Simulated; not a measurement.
# Collinear magnetic orders of MnO2

Aim: find out whether MnO2 carries moments, and which collinear order costs least.

Method: PBEsol with U = 4 eV on Mn d; plane-wave spin-polarised DFT, collinear, default PAW files, self-consistent single point.

This is a report of a sequence of runs, with most program output left out.

In doubt: couplings from runs with rigid moments are approximate, which bears on exchange couplings and what follows from them.

### Step 1. Set-up

Symmetry: R-3m, No. 166, trigonal system. The conventional cell has a = 2.856 Å, b = 2.856 Å, c = 27.638 Å, α = 90.00°, β = 90.00°, γ = 120.00°. Mn has 6 O at 1.90 Å nearest. Nearest to Mn lie 6 O at 1.90 Å. Nearest to O lie 3 Mn at 1.90 Å. O has 3 Mn at 1.90 Å nearest. Farther neighbours and most contacts between anions are not listed.

As a file:

```cif
data_structure
_symmetry_space_group_name_H-M 'R-3m:H'
_symmetry_Int_Tables_number 166
_cell_length_a 2.8556
_cell_length_b 2.8556
_cell_length_c 27.6381
_cell_angle_alpha 90.000
_cell_angle_beta 90.000
_cell_angle_gamma 120.000
_cell_volume 195.18
loop_
_atom_site_label
_atom_site_type_symbol
_atom_site_symmetry_multiplicity
_atom_site_Wyckoff_symbol
_atom_site_fract_x
_atom_site_fract_y
_atom_site_fract_z
_atom_site_occupancy
Mn1 Mn 3 b 0.66667 0.33333 0.83333 1
Mn2 Mn 3 a 0.00000 0.00000 0.00000 1
O1 O 6 c 0.66667 0.33333 0.70106 1
O2 O 6 c 0.00000 0.00000 0.79895 1
```

### Step 2. Order 1, typed as ferro ++

The density is converged from the given moments; the state reached depends on that start.

All moments start parallel, the simplest order.

File input.yaml:

```yaml
crystal:
  lattice:
    - [1.4277943513, 0.8243374531, 9.2127033382]
    - [-1.4277943513, 0.8243374531, 9.2127033382]
    - [0.0, -1.6486749062, 9.2127033382]
  atoms:
    - { symbol: Mn, position: [0.5, 0.5, 0.5], spin: 4.5 }
    - { symbol: Mn, position: [0.0, 0.0, 0.0], spin: 4.5 }
    - { symbol: O, position: [0.3677234, 0.3677234, 0.3677234] }
    - { symbol: O, position: [0.79895056, 0.79895056, 0.79895056] }
    - { symbol: O, position: [0.20104944, 0.20104944, 0.20104944] }
    - { symbol: O, position: [0.6322766, 0.6322766, 0.6322766] }
magnetization:
  spin_polarized: true
kpoints:
  mp_grid: { grid: [12, 12, 12] }
hamiltonian:
  xc: pbesol
  hubbard:
    sites: [{ species: Mn, l: d, u_eff: 4.0 }]
    projectors: ortho-atomic
scf:
  occupations: { method: fermi_dirac, width: 0.05 }
checkpoint:
  write: ground.run
  compress: false
  write_wavefunctions: false
  write_every: 100000
```

Run with:

```bash
> dft run input.yaml --threads 4 --pin off --max-ram 8192MiB --backend cpu --events-out ev --progress --plain --runs-dir out
```

Wall time 19 s (4 threads of Arm Neoverse V2, shared host); peak memory 0.99 GiB.

Site moment by atom:

```
atom  site moment (μB)
 Mn1              2.77
 Mn2              2.77
  O3             -0.10
  O4             -0.11
  O5             -0.11
  O6             -0.10
```

The run ends ferromagnetic, with moments up to 2.77 μB.

### Step 3. Start 2: antiferro q=(0,1/2,1/2) +−+−

Wavevectors q are in fractions of the reciprocal vectors of the first cell as typed.

Opposed moments come next; the k mesh has the same density, so that energies compare.

The shells start from the occupation matrices of the lowest run so far, in the hope that the orders share one orbital state.

This order needs a doubled cell of 12 atoms.

File input.yaml:

```yaml
crystal:
  lattice:
    - [1.4277943513, 0.8243374531, 9.2127033382]
    - [-2.8555887026, 1.6486749062, 18.4254066764]
    - [-1.4277943513, -0.8243374531, 18.4254066764]
  atoms:
    - { symbol: Mn, position: [0.5, 0.0, 0.5], spin: 4.5 }
    - { symbol: Mn, position: [0.5, 0.5, 0.5], spin: -4.5 }
    - { symbol: Mn, position: [0.0, 0.0, 0.0], spin: 4.5 }
    - { symbol: Mn, position: [0.0, 0.5, 0.0], spin: -4.5 }
    - { symbol: O, position: [0.3677234, 0.0, 0.3677234] }
    - { symbol: O, position: [0.3677234, 0.5, 0.3677234] }
    - { symbol: O, position: [0.79895056, 0.0, 0.79895056] }
    - { symbol: O, position: [0.79895056, 0.5, 0.79895056] }
    - { symbol: O, position: [0.20104944, 0.0, 0.20104944] }
    - { symbol: O, position: [0.20104944, 0.5, 0.20104944] }
    - { symbol: O, position: [0.6322766, 0.0, 0.6322766] }
    - { symbol: O, position: [0.6322766, 0.5, 0.6322766] }
magnetization:
  spin_polarized: true
kpoints:
  mp_grid: { grid: [12, 6, 12] }
hamiltonian:
  xc: pbesol
  hubbard:
    occupation_matrices:
      a0_more:
        matrix:
          - [0.992, 0.0, 0.0, 0.0, 0.0]
          - [0.0, 0.7584, 0.0, 0.0, 0.198]
          - [0.0, 0.0, 0.7584, 0.198, 0.0]
          - [0.0, 0.0, 0.198, 0.8261, 0.0]
          - [0.0, 0.198, 0.0, 0.0, 0.8261]
      a0_less:
        matrix:
          - [0.1031, 0.0, 0.0, 0.0, 0.0]
          - [0.0, 0.2357, 0.0, 0.0, -0.1149]
          - [0.0, 0.0, 0.2357, -0.1149, 0.0]
          - [0.0, 0.0, -0.1149, 0.2173, 0.0]
          - [0.0, -0.1149, 0.0, 0.0, 0.2173]
      a1_more:
        matrix:
          - [0.992, 0.0, 0.0, 0.0, 0.0]
          - [0.0, 0.7583, 0.0, 0.0, -0.1981]
          - [0.0, 0.0, 0.7583, -0.1981, 0.0]
          - [0.0, 0.0, -0.1981, 0.8261, 0.0]
          - [0.0, -0.1981, 0.0, 0.0, 0.8261]
      a1_less:
        matrix:
          - [0.1035, 0.0, 0.0, 0.0, 0.0]
          - [0.0, 0.2358, 0.0, 0.0, 0.1149]
          - [0.0, 0.0, 0.2358, 0.1149, 0.0]
          - [0.0, 0.0, 0.1149, 0.2173, 0.0]
          - [0.0, 0.1149, 0.0, 0.0, 0.2173]
    sites:
      - { site: 0, l: d, u_eff: 4.0, starting_ns: [{ spin: up, occupation_matrix: a0_more }, { spin: down, occupation_matrix: a0_less }] }
      - { site: 1, l: d, u_eff: 4.0, starting_ns: [{ spin: up, occupation_matrix: a0_less }, { spin: down, occupation_matrix: a0_more }] }
      - { site: 2, l: d, u_eff: 4.0, starting_ns: [{ spin: up, occupation_matrix: a1_more }, { spin: down, occupation_matrix: a1_less }] }
      - { site: 3, l: d, u_eff: 4.0, starting_ns: [{ spin: up, occupation_matrix: a1_less }, { spin: down, occupation_matrix: a1_more }] }
    projectors: ortho-atomic
scf:
  occupations: { method: fermi_dirac, width: 0.05 }
  lower_state_search: "off"
checkpoint:
  write: ground.run
  compress: false
  write_wavefunctions: false
  write_every: 100000
```

Elapsed: 68 s, on 4 threads; peak memory 3.4 GiB; 4.5 min of CPU time.

Site moment by atom:

| atom | site moment (μB) |
| --- | --- |
| Mn1 | 2.68 |
| Mn2 | -2.68 |
| Mn3 | 2.68 |
| Mn4 | -2.68 |
| O5 | 0.03 |
| O6 | -0.03 |
| O7 | 0.03 |
| O8 | -0.03 |
| O9 | 0.03 |
| O10 | -0.03 |
| O11 | 0.03 |
| O12 | -0.03 |

The run ends antiferromagnetic, with moments up to 2.68 μB, 20.2 meV an atom above the first run in free energy.

### Step 4. Run 3 (antiferro +−)

A self-consistent run from these starting moments shows which magnetic state they lead to.

The shells start from the occupation matrices of the lowest run so far, in the hope that the orders share one orbital state.

File input.yaml:

```yaml
crystal:
  lattice:
    - [1.4277943513, 0.8243374531, 9.2127033382]
    - [-1.4277943513, 0.8243374531, 9.2127033382]
    - [0.0, -1.6486749062, 9.2127033382]
  atoms:
    - { symbol: Mn, position: [0.5, 0.5, 0.5], spin: 4.5 }
    - { symbol: Mn, position: [0.0, 0.0, 0.0], spin: -4.5 }
    - { symbol: O, position: [0.3677234, 0.3677234, 0.3677234] }
    - { symbol: O, position: [0.79895056, 0.79895056, 0.79895056] }
    - { symbol: O, position: [0.20104944, 0.20104944, 0.20104944] }
    - { symbol: O, position: [0.6322766, 0.6322766, 0.6322766] }
magnetization:
  spin_polarized: true
kpoints:
  mp_grid: { grid: [12, 12, 12] }
hamiltonian:
  xc: pbesol
  hubbard:
    occupation_matrices:
      a0_more:
        matrix:
          - [0.992, 0.0, 0.0, 0.0, 0.0]
          - [0.0, 0.7584, 0.0, 0.0, 0.198]
          - [0.0, 0.0, 0.7584, 0.198, 0.0]
          - [0.0, 0.0, 0.198, 0.8261, 0.0]
          - [0.0, 0.198, 0.0, 0.0, 0.8261]
      a0_less:
        matrix:
          - [0.1031, 0.0, 0.0, 0.0, 0.0]
          - [0.0, 0.2357, 0.0, 0.0, -0.1149]
          - [0.0, 0.0, 0.2357, -0.1149, 0.0]
          - [0.0, 0.0, -0.1149, 0.2173, 0.0]
          - [0.0, -0.1149, 0.0, 0.0, 0.2173]
      a1_more:
        matrix:
          - [0.992, 0.0, 0.0, 0.0, 0.0]
          - [0.0, 0.7583, 0.0, 0.0, -0.1981]
          - [0.0, 0.0, 0.7583, -0.1981, 0.0]
          - [0.0, 0.0, -0.1981, 0.8261, 0.0]
          - [0.0, -0.1981, 0.0, 0.0, 0.8261]
      a1_less:
        matrix:
          - [0.1035, 0.0, 0.0, 0.0, 0.0]
          - [0.0, 0.2358, 0.0, 0.0, 0.1149]
          - [0.0, 0.0, 0.2358, 0.1149, 0.0]
          - [0.0, 0.0, 0.1149, 0.2173, 0.0]
          - [0.0, 0.1149, 0.0, 0.0, 0.2173]
    sites:
      - { site: 0, l: d, u_eff: 4.0, starting_ns: [{ spin: up, occupation_matrix: a0_more }, { spin: down, occupation_matrix: a0_less }] }
      - { site: 1, l: d, u_eff: 4.0, starting_ns: [{ spin: up, occupation_matrix: a1_less }, { spin: down, occupation_matrix: a1_more }] }
    projectors: ortho-atomic
scf:
  occupations: { method: fermi_dirac, width: 0.05 }
  lower_state_search: "off"
checkpoint:
  write: ground.run
  compress: false
  write_wavefunctions: false
  write_every: 100000
```

Wall time 17 s (4 threads); peak memory 0.97 GiB.

Site moment by atom:

| atom | site moment (μB) |
| --- | --- |
| Mn1 | 2.77 |
| Mn2 | -2.77 |
| O3 | 0.10 |
| O4 | -0.10 |
| O5 | -0.10 |
| O6 | 0.10 |

The run ends antiferromagnetic, with moments up to 2.77 μB, 0.448 meV an atom above the first run in free energy.

### Step 5. Start 4: antiferro q=(1/2,1/2,1/2) +−+−

The shells start from the occupation matrices of the lowest run so far, in the hope that the orders share one orbital state.

This order needs a doubled cell of 12 atoms.

File input.yaml:

```yaml
crystal:
  lattice:
    - [2.8555887026, 1.6486749062, 18.4254066764]
    - [0.0, 1.6486749062, 18.4254066764]
    - [1.4277943513, -0.8243374531, 18.4254066764]
  atoms:
    - { symbol: Mn, position: [0.75, 0.5, 0.5], spin: 4.5 }
    - { symbol: Mn, position: [0.25, 0.5, 0.5], spin: -4.5 }
    - { symbol: Mn, position: [0.0, 0.0, 0.0], spin: 4.5 }
    - { symbol: Mn, position: [0.5, 0.0, 0.0], spin: -4.5 }
    - { symbol: O, position: [0.8161383, 0.3677234, 0.3677234] }
    - { symbol: O, position: [0.3161383, 0.3677234, 0.3677234] }
    - { symbol: O, position: [0.60052472, 0.79895056, 0.79895056] }
    - { symbol: O, position: [0.10052472, 0.79895056, 0.79895056] }
    - { symbol: O, position: [0.89947528, 0.20104944, 0.20104944] }
    - { symbol: O, position: [0.39947528, 0.20104944, 0.20104944] }
    - { symbol: O, position: [0.6838617, 0.6322766, 0.6322766] }
    - { symbol: O, position: [0.1838617, 0.6322766, 0.6322766] }
magnetization:
  spin_polarized: true
kpoints:
  mp_grid: { grid: [6, 12, 12] }
hamiltonian:
  xc: pbesol
  hubbard:
    occupation_matrices:
      a0_more:
        matrix:
          - [0.992, 0.0, 0.0, 0.0, 0.0]
          - [0.0, 0.7584, 0.0, 0.0, 0.198]
          - [0.0, 0.0, 0.7584, 0.198, 0.0]
          - [0.0, 0.0, 0.198, 0.8261, 0.0]
          - [0.0, 0.198, 0.0, 0.0, 0.8261]
      a0_less:
        matrix:
          - [0.1031, 0.0, 0.0, 0.0, 0.0]
          - [0.0, 0.2357, 0.0, 0.0, -0.1149]
          - [0.0, 0.0, 0.2357, -0.1149, 0.0]
          - [0.0, 0.0, -0.1149, 0.2173, 0.0]
          - [0.0, -0.1149, 0.0, 0.0, 0.2173]
      a1_more:
        matrix:
          - [0.992, 0.0, 0.0, 0.0, 0.0]
          - [0.0, 0.7583, 0.0, 0.0, -0.1981]
          - [0.0, 0.0, 0.7583, -0.1981, 0.0]
          - [0.0, 0.0, -0.1981, 0.8261, 0.0]
          - [0.0, -0.1981, 0.0, 0.0, 0.8261]
      a1_less:
        matrix:
          - [0.1035, 0.0, 0.0, 0.0, 0.0]
          - [0.0, 0.2358, 0.0, 0.0, 0.1149]
          - [0.0, 0.0, 0.2358, 0.1149, 0.0]
          - [0.0, 0.0, 0.1149, 0.2173, 0.0]
          - [0.0, 0.1149, 0.0, 0.0, 0.2173]
    sites:
      - { site: 0, l: d, u_eff: 4.0, starting_ns: [{ spin: up, occupation_matrix: a0_more }, { spin: down, occupation_matrix: a0_less }] }
      - { site: 1, l: d, u_eff: 4.0, starting_ns: [{ spin: up, occupation_matrix: a0_less }, { spin: down, occupation_matrix: a0_more }] }
      - { site: 2, l: d, u_eff: 4.0, starting_ns: [{ spin: up, occupation_matrix: a1_more }, { spin: down, occupation_matrix: a1_less }] }
      - { site: 3, l: d, u_eff: 4.0, starting_ns: [{ spin: up, occupation_matrix: a1_less }, { spin: down, occupation_matrix: a1_more }] }
    projectors: ortho-atomic
scf:
  occupations: { method: fermi_dirac, width: 0.05 }
  lower_state_search: "off"
checkpoint:
  write: ground.run
  compress: false
  write_wavefunctions: false
  write_every: 100000
```

Run time: 49 s. Hardware: 4 threads; peak memory 2.7 GiB.

The run ends antiferromagnetic, with moments up to 2.77 μB, 0.218 meV an atom above the first run in free energy.

### Step 6. Energies of the orders

Lowest of the starts tried; no proof of the ground state. Ranking, by row:

| typed order | final state | order kept | energy over the lowest (meV an atom) | energy (meV a magnetic atom) | largest moment (μB) | net moment (μB a cell) | atoms |
| --- | --- | --- | --- | --- | --- | --- | --- |
| ferro ++ | ferromagnetic | yes | 0 | 0 | 2.772 | 6 | 6 |
| antiferro q=(1/2,1/2,1/2) +-+- | antiferromagnetic | yes | 0.218 | 0.653 | 2.772 | 0 | 12 |
| antiferro +- | antiferromagnetic | yes | 0.448 | 1.344 | 2.771 | 0 | 6 |
| antiferro q=(0,1/2,1/2) +-+- | antiferromagnetic | yes | 20.18 | 60.53 | 2.679 | 0 | 12 |

### Step 7. Do the couplings give these energies?

Couplings from a run on the lowest state (rigid moments), for some of the shells:

| pair | distance (Å) | mean J (meV) | range within the shell (meV) |
| --- | --- | --- | --- |
| Mn–Mn | 2.86 | 8.71 | 0 |
| Mn–Mn | 4.89 | 0.0503 | 0 |
| Mn–Mn | 4.95 | 0.166 | 0 |
| Mn–Mn | 5.66 | 0.0219 | 0 |
| Mn–Mn | 5.71 | -0.782 | 0.0069 |
| Mn–Mn | 6.34 | 0.00553 | 0 |
| Mn–Mn | 7.52 | 0.00169 | 0 |
| Mn–Mn | 7.56 | 0.0125 | 0 |

With E = −Σ J e·e over ordered pairs, summed pair by pair out to 11.42 Å, the orders cost (meV a magnetic atom):

```
                   typed order  self-consistent  from the couplings
                      ferro ++              0.0                 0.0
antiferro q=(1/2,1/2,1/2) +-+-              0.7                 0.5
                  antiferro +-              1.3                 1.1
  antiferro q=(0,1/2,1/2) +-+-             60.5                71.6
```

### Step 8. Results

- lowest state found: ferromagnetic (typed ferro ++)
- largest site moment in that state: 2.77 μB
- net moment a cell in that state: 6 μB
- next state: antiferromagnetic, 0.653 meV a magnetic atom higher

In words: Of the runs that finished, the ferromagnetic state from the start «ferro ++» lies lowest, with moments up to 2.77 μB, 0.65 meV a magnetic atom below the next, an antiferromagnetic state. The two lowest states lie so close that the mesh, the functional or spin–orbit coupling could swap them. The moments on Mn change by no more than 4 % between the orders, so they keep their size. The couplings rank the orders as the self-consistent runs do; the largest miss is 11.1 meV, on an order at 60.5 meV.

What this leaves open: Only the starts of this study were tried, which is no proof of the ground state: further patterns and wavevectors are not in the ranking. The cell is a computed entry of a database, at its computed volume; whether it is the phase that this substance takes at low temperature was not checked, so the results belong to this structure alone.

[Logs and program files are shortened in this print: banners, set-up blocks, solver, clock and traceback lines can be left out without a mark of their own.]

[Logs are printed without paths, hosts, clocks, repeated set-up lines and the standing remarks that a program may print on its own settings, such as how far it seeks lower states.]

[Hosts, paths, dates, database ids (printed as entryN), source tags and the programs' standing remarks are cut or masked in the printed files.]

[Where a cell is said to come from a database of computed structures, the database is the Materials Project.]
